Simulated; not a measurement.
# PbSeS (model structure): what the settings do to the optical spectrum

Aim: to see which settings the spectrum of PbSeS (model structure) depends on, and what each costs. The structure is a model built here, which may or may not match a known phase.

Method: DFT, PBE, plane-wave PAW, default files, scalar-relativistic, independent-particle optical response without local fields.

Most raw output is cut from this account.

## (1) Starting point

The cell holds 3 atoms: 1 Pb, 1 Se and 1 S. Cell: a = 3.825 Å, b = 3.825 Å, c = 29.976 Å, α = 90.0°, β = 90.0°, γ = 120.0°. All Sn replaced by Pb in a single layer of SnSeS. Vacuum lies along c. The height across the vacuum is the one that the program set for its solve, not the one typed.

## (2) Relaxation

Spectra hang on bond lengths, so the cell is first brought to its minimum.

This step: DFT, PBE, plane-wave PAW, default files, scalar-relativistic, relaxation.

File input.yaml:

```yaml
crystal:
  lattice:
    - [3.82528314, 0.0, 0.0]
    - [-1.91264158, 3.31279238, 0.0]
    - [0.0, 0.0, 19.0352208]
  atoms:
    - { symbol: Pb, position: [0.33333333, 0.66666667, 0.49609936] }
    - { symbol: Se, position: [0.0, 0.0, 0.58110632] }
    - { symbol: S, position: [0.66666667, 0.33333333, 0.41889368] }
  periodic: [true, true, false]
kpoints:
  mp_grid: { grid: [8, 8, 1] }
scf:
  occupations: { method: fermi_dirac, width: 0.05 }
hamiltonian:
  xc: pbe
  pseudopotentials: { kind: paw }
output:
  forces: true
  stress: true
relax:
  f_tol: 0.02
  max_steps: 50
  cell: {}
```

On the command line:

```bash
> dft run input.yaml --threads 4 --pin off --max-ram 8192MiB --backend cpu --events-out ev --progress --plain --runs-dir out
```

The job ended after 4.7 s (4 threads of AMD EPYC 9R45, shared host; peak memory 0.72 GiB; 17 s of CPU time).

With the open boundary the program solves in a cell lengthened to 30.0 Å along the normal; volumes below are of that cell.

Step by step:

| step | energy less that of the first step (eV) | largest force component (eV/Å) | volume (Å³) |
| --- | --- | --- | --- |
| 1 | 0.0000 | 0.9377 | 379.86 |
| 2 | -0.0505 | 0.6549 | 387.87 |
| 3 | -0.1225 | 0.1796 | 397.21 |
| 4 | -0.1264 | 0.0434 | 400.33 |
| 5 | -0.1266 | 0.0042 | 401.27 |
| 6* | -0.1269 | 0.0043 | 401.27 |

Relaxation steps marked * repeat the geometry before them on a plane-wave basis chosen anew for their cell, so energy and pressure can jump there.

Forces are held to the 6 operations that the run works with; a distortion that breaks them can't arise in this run.

| cell as run | before | after | change |
| --- | --- | --- | --- |
| a (Å) | 3.825 | 3.932 | +2.8 % |
| b (Å) | 3.825 | 3.932 | +2.8 % |

The atoms that moved most (Å, along periodic axes as changes of fractional coordinates times the final cell, across vacuum about the mean position):

| atom | dx | dy | dz | length |
| --- | --- | --- | --- | --- |
| Se2 | 0.000 | 0.000 | 0.068 | 0.068 |
| S3 | 0.000 | 0.000 | -0.062 | 0.062 |
| Pb1 | 0.000 | 0.000 | -0.006 | 0.006 |

The relaxed structure:

```xyz
3
Lattice="3.9316 0.0000 0.0000 -1.9658 3.4049 0.0000 0.0000 0.0000 29.9755" Properties=species:S:1:pos:R:3
Pb    0.0000    2.2699    9.4373
Se    0.0000    0.0000   11.1293
S     1.9658    1.1350    7.9119
```

The relaxation ends with a largest force component of 0.0043 eV/Å.

## (3) Spectrum

The spectrum is a sum over vertical transitions between filled and empty bands at the fixed density, so many empty bands are needed.

This step: DFT, PBE, plane-wave PAW, default files, scalar-relativistic, independent-particle optical response without local fields.

File input.yaml:

```yaml
crystal:
  lattice:
    - [3.9316017518, 5.9e-09, 0.0]
    - [-1.965800881, 3.4048669917, 0.0]
    - [0.0, 0.0, 29.9755068379]
  atoms:
    - { symbol: Pb, position: [0.3333333333, 0.6666666667, 0.3148353737] }
    - { symbol: Se, position: [0.0, 0.0, 0.3712810994] }
    - { symbol: S, position: [0.6666666667, 0.3333333333, 0.2639452493] }
  periodic: [true, true, false]
kpoints:
  mp_grid: { grid: [8, 8, 1] }
scf:
  occupations: { method: gaussian, width: 0.02 }
hamiltonian:
  xc: pbe
  pseudopotentials: { kind: paw }
output:
  optics:
    e_range: [0, 20]
    de: 0.05
    sigma: 0.15
    nscf_kmesh: { grid: [15, 15, 1] }
    bands: { spectra_wanted_up_to: 20 }
```

The job ended after 34 s (4 threads; peak memory 1.8 GiB).

Numbers from this step:

* static polarisability along x: 7.691 Å
* onset (0.5 % absorbance, or the direct gap if higher): 0.5729 eV
* strongest absorbance peak: 4.404 eV
* peak absorbance: 19.56 %
* least direct gap on the mesh: 0.5729 eV
* bands summed: 126
* spectra valid up to: 27.31 eV
* program's estimate of the k-sum error in Im epsilon: 0.1 %
* electrons in the f-sum: 23.01

The absorbance of the free sheet, E ∥ x or y has structure finer than the step of the table below, so its rows give means over 1 eV, whole bins alone (the curve runs from 0 to 20 eV). Peaks (eV: height): 2.5: 18.9, 4.4: 19.6, 5.8: 15.2, 6.2: 15.7, 8.6: 13.6.

The absorbance of the free sheet, E ∥ x or y by photon energy; means over each step:

| photon energy (eV) | absorbance of the free sheet, E ∥ x or y (%) |
| --- | --- |
| 1 | 1.96 |
| 2 | 6.93 |
| 3 | 9.68 |
| 4 | 12.4 |
| 5 | 10.4 |
| 6 | 13.2 |
| 7 | 5.18 |
| 8 | 5.33 |
| 9 | 10.2 |
| 10 | 5.82 |
| 11 | 5.92 |
| 12 | 5.69 |
| 13 | 4.58 |
| 14 | 3.05 |
| 15 | 2.19 |
| 16 | 1.93 |
| 17 | 1.97 |
| 18 | 1.62 |
| 19 | 1.31 |

## (4) Spin-orbit coupling

Spin-orbit coupling splits p, d and f bands, most on heavy atoms, and doubles the states to solve for.

This step: DFT, PBE, plane-wave PAW, default files, with spin-orbit coupling, independent-particle optical response without local fields.

input.yaml: that of step 3 with these lines changed.

```diff
@@ -16,3 +16,6 @@
   xc: pbe
-  pseudopotentials: { kind: paw }
+  pseudopotentials: { kind: paw_fr }
+magnetization:
+  noncollinear: true
+  spin_orbit: true
 output:
```

Wall time 5 min (4 threads); peak memory 5.5 GiB.

Numbers from this step:

```
static polarisability along x                         : 7.791 Å
onset (0.5 % absorbance, or the direct gap if higher) : 0.5848 eV
strongest absorbance peak                             : 4.167 eV
peak absorbance                                       : 17.92 %
least direct gap on the mesh                          : 0.5848 eV
bands summed                                          : 257
spectra valid up to                                   : 27.61 eV
program's estimate of the k-sum error in Im epsilon   : 0.07 %
electrons in the f-sum                                : 23.11
```

The absorbance of the free sheet has structure finer than the step of the table below, so its rows give means over 0.5 eV, whole bins alone (the curve runs from 0 to 20 eV). Peaks (eV: height): base run 2.50: 18.9, 4.40: 19.6, 5.85: 15.2, 6.25: 15.7, 8.60: 13.6; spin-orbit coupling 2.55: 14.2, 4.15: 17.9, 5.95: 12.8, 6.65: 12.5, 8.80: 12.9.

The runs together. Table of absorbance of the free sheet by photon energy; means over each step:

| photon energy (eV) | base run (%) | spin-orbit coupling (%) |
| --- | --- | --- |
| 0.5 | 0.474 | 0.518 |
| 1.0 | 2.01 | 2.04 |
| 1.5 | 3.85 | 3.78 |
| 2.0 | 4.72 | 5.34 |
| 2.5 | 14.6 | 12.7 |
| 3.0 | 7.87 | 10.8 |
| 3.5 | 7.31 | 9.17 |
| 4.0 | 11.9 | 14.1 |
| 4.5 | 16.2 | 13.1 |
| 5.0 | 9.71 | 7.80 |
| 5.5 | 9.72 | 9.37 |
| 6.0 | 14.3 | 11.2 |
| 6.5 | 9.98 | 10.5 |
| 7.0 | 5.07 | 6.68 |
| 7.5 | 3.81 | 4.13 |
| 8.0 | 4.05 | 4.67 |
| 8.5 | 11.3 | 9.82 |
| 9.0 | 9.83 | 10.5 |
| 9.5 | 7.30 | 7.46 |
| 10.0 | 5.62 | 6.02 |
| 10.5 | 5.11 | 5.41 |
| 11.0 | 6.19 | 6.23 |
| 11.5 | 5.82 | 5.82 |
| 12.0 | 5.85 | 5.61 |
| 12.5 | 5.37 | 5.29 |
| 13.0 | 4.72 | 4.62 |
| 13.5 | 3.50 | 3.80 |
| 14.0 | 3.19 | 3.32 |
| 14.5 | 2.43 | 2.59 |
| 15.0 | 2.23 | 2.31 |
| 15.5 | 1.93 | 2.07 |
| 16.0 | 1.92 | 2.23 |
| 16.5 | 2.01 | 2.21 |
| 17.0 | 1.96 | 1.64 |
| 17.5 | 1.90 | 1.63 |
| 18.0 | 1.64 | 1.55 |
| 18.5 | 1.27 | 1.61 |
| 19.0 | 1.35 | 1.79 |
| 19.5 | 1.29 | 1.74 |

The static polarisability goes from 7.69 to 7.79 Å, the least direct gap goes from 0.573 to 0.585 eV, the onset goes from 0.573 to 0.585 eV and the strongest peak goes from 4.40 to 4.17 eV, at 8.7 times the base run's time.

## (5) Functional PBEsol

Another local or semilocal functional on the same cell shows how much of the result is the choice of functional.

This step: DFT, PBEsol, plane-wave PAW, default files, scalar-relativistic, independent-particle optical response without local fields.

input.yaml: that of step 4 with these lines changed.

```diff
@@ -15,7 +15,4 @@
 hamiltonian:
-  xc: pbe
-  pseudopotentials: { kind: paw_fr }
-magnetization:
-  noncollinear: true
-  spin_orbit: true
+  xc: pbesol
+  pseudopotentials: { kind: paw }
 output:
```

The job ended after 36 s (4 threads; peak memory 1.8 GiB).

Numbers from this step:

| Property | Result |
| --- | --- |
| static polarisability along x | 8.060 Å |
| onset (0.5 % absorbance, or the direct gap if higher) | 0.5362 eV |
| strongest absorbance peak | 4.325 eV |
| peak absorbance | 19.92 % |
| least direct gap on the mesh | 0.5362 eV |
| bands summed | 126 |
| spectra valid up to | 27.31 eV |
| program's estimate of the k-sum error in Im epsilon | 0.1 % |
| electrons in the f-sum | 23.03 |

The absorbance of the free sheet has structure finer than the step of the table below, so its rows give means over 0.5 eV, whole bins alone (the curve runs from 0 to 20 eV). Peaks (eV: height): base run 2.50: 18.9, 4.40: 19.6, 5.85: 15.2, 6.25: 15.7, 8.60: 13.6; functional PBEsol 2.50: 19.1, 4.30: 19.8, 6.20: 15.7, 8.50: 14.0.

The runs together. The absorbance of the free sheet by photon energy; means over each step:

| photon energy (eV) | base run (%) | functional PBEsol (%) |
| --- | --- | --- |
| 0.5 | 0.474 | 0.583 |
| 1.0 | 2.01 | 2.07 |
| 1.5 | 3.85 | 4.01 |
| 2.0 | 4.72 | 4.82 |
| 2.5 | 14.6 | 14.8 |
| 3.0 | 7.87 | 8.25 |
| 3.5 | 7.31 | 7.57 |
| 4.0 | 11.9 | 13.3 |
| 4.5 | 16.2 | 15.7 |
| 5.0 | 9.71 | 9.23 |
| 5.5 | 9.72 | 10.2 |
| 6.0 | 14.3 | 14.2 |
| 6.5 | 9.98 | 8.94 |
| 7.0 | 5.07 | 4.80 |
| 7.5 | 3.81 | 3.82 |
| 8.0 | 4.05 | 4.53 |
| 8.5 | 11.3 | 12.5 |
| 9.0 | 9.83 | 9.00 |
| 9.5 | 7.30 | 7.04 |
| 10.0 | 5.62 | 5.36 |
| 10.5 | 5.11 | 5.02 |
| 11.0 | 6.19 | 6.04 |
| 11.5 | 5.82 | 5.61 |
| 12.0 | 5.85 | 5.73 |
| 12.5 | 5.37 | 5.21 |
| 13.0 | 4.72 | 4.57 |
| 13.5 | 3.50 | 3.43 |
| 14.0 | 3.19 | 3.06 |
| 14.5 | 2.43 | 2.35 |
| 15.0 | 2.23 | 2.18 |
| 15.5 | 1.93 | 1.87 |
| 16.0 | 1.92 | 1.88 |
| 16.5 | 2.01 | 2.01 |
| 17.0 | 1.96 | 1.93 |
| 17.5 | 1.90 | 1.85 |
| 18.0 | 1.64 | 1.60 |
| 18.5 | 1.27 | 1.23 |
| 19.0 | 1.35 | 1.32 |
| 19.5 | 1.29 | 1.35 |

The static polarisability goes from 7.69 to 8.06 Å, the least direct gap goes from 0.573 to 0.536 eV, the onset goes from 0.573 to 0.536 eV and the strongest peak goes from 4.40 to 4.32 eV, at about the same cost.

## (6) Another setting tried

In this try the input is made faulty on purpose, to show what that does.

This step: DFT, PBE, plane-wave PAW, default files, scalar-relativistic, independent-particle optical response without local fields.

input.yaml: that of step 5 with these lines changed.

```diff
@@ -14,4 +14,5 @@
   occupations: { method: gaussian, width: 0.02 }
+  max_iter: 60
 hamiltonian:
-  xc: pbesol
+  xc: pbe
   pseudopotentials: { kind: paw }
@@ -24 +25,3 @@
     bands: { spectra_wanted_up_to: 20 }
+basis:
+  ecutwfc: 120
```

The job ended after 15 s (4 threads; peak memory 1.1 GiB; 59 s of CPU time).

The run finished. A setting was moved off its sound value on purpose, so it serves as a test and not as the result.

The fault put into the input: a cutoff far too low (basis = {"ecutwfc": 120}).

The cure is to go back to the base run's input.

The strongest peak, at 4.40 eV before, now lies at 6.83 eV, in 45 % of the base run's time.

The runs together. Table of absorbance of the free sheet by photon energy; read off at these points:

| photon energy (eV) | sound run (%) | this run (%) |
| --- | --- | --- |
| 0.00 | 0 | - |
| 0.50 | 0.251 | 9.59 |
| 1.00 | 2.04 | 5.22 |
| 1.50 | 3.99 | 10.8 |
| 2.00 | 4.77 | 5.06 |
| 2.50 | 18.9 | 3.65 |
| 3.00 | 7.21 | 1.98 |
| 3.50 | 7.14 | 0.0688 |
| 4.00 | 12.1 | 0.490 |
| 4.40 | 19.6 | 0.739 |
| 4.50 | 17.8 | 0.811 |
| 5.00 | 9.77 | 14.5 |
| 5.50 | 8.64 | 7.06 |
| 5.85 | 15.2 | 7.14 |
| 6.00 | 12.9 | 6.42 |
| 6.25 | 15.7 | 7.32 |
| 6.50 | 8.98 | 10.0 |
| 6.85 | 5.71 | 15.6 |
| 7.00 | 5.24 | 12.5 |
| 7.50 | 3.77 | 5.62 |
| 8.00 | 3.91 | 3.71 |
| 8.50 | 13.1 | 3.59 |
| 8.60 | 13.6 | 3.60 |
| 9.00 | 9.27 | 3.91 |
| 9.50 | 7.21 | 12.2 |
| 10.00 | 5.46 | 7.41 |
| 10.50 | 4.98 | 5.31 |
| 11.00 | 6.33 | 4.37 |
| 11.50 | 5.69 | 4.48 |
| 12.00 | 6.00 | 7.93 |
| 12.50 | 5.49 | 4.82 |
| 13.00 | 4.94 | 3.77 |
| 13.50 | 3.42 | 3.76 |
| 14.00 | 3.24 | 3.75 |
| 14.50 | 2.33 | 4.22 |
| 15.00 | 2.19 | 4.91 |
| 15.50 | 1.83 | 3.41 |
| 16.00 | 1.89 | 3.06 |
| 16.50 | 2.04 | 3.05 |
| 17.00 | 1.96 | 2.77 |
| 17.50 | 2.02 | 2.71 |
| 18.00 | 1.62 | 3.66 |
| 18.50 | 1.20 | 3.19 |
| 19.00 | 1.34 | 2.87 |
| 19.50 | 1.28 | 3.03 |
| 20.00 | 1.31 | 2.76 |

## (7) Biaxial strain, x -4.0 %, y -4.0 %

Deforming the cell changes overlaps and with them gaps and oscillator strengths.

input.yaml, the sections that differ from step 6:

```yaml
crystal:
  lattice:
    - [3.7743376817, 5.7e-09, 0.0]
    - [-1.8871688458, 3.268672312, 0.0]
    - [0.0, 0.0, 29.9755068379]
  atoms:
    - { symbol: Pb, position: [0.3333333333, 0.6666666667, 0.3148353737] }
    - { symbol: Se, position: [0.0, 0.0, 0.3712810994] }
    - { symbol: S, position: [0.6666666667, 0.3333333333, 0.2639452493] }
  periodic: [true, true, false]
scf:
  occupations: { method: gaussian, width: 0.02 }
# kpoints, hamiltonian, output: as in step 6
# basis: removed
```

It took 33 s on 4 threads; peak memory 1.7 GiB; 2.1 min of CPU time.

Numbers from this step:

```
static polarisability along x                         : 7.140 Å
onset (0.5 % absorbance, or the direct gap if higher) : 0.6243 eV
strongest absorbance peak                             : 4.481 eV
peak absorbance                                       : 21.10 %
least direct gap on the mesh                          : 0.6243 eV
bands summed                                          : 123
spectra valid up to                                   : 27.56 eV
electrons in the f-sum                                : 23.43
```

The atoms keep their fractional positions in the strained cell; they aren't relaxed.

(Part 1 of 2 ends here.)

[Logs are printed without paths, hosts, clocks, repeated set-up lines and the standing remarks that a program may print on its own settings, such as how far it seeks lower states.]

[Hosts, paths, dates, database ids (printed as entryN), source tags and the programs' standing remarks are cut or masked in the printed files.]
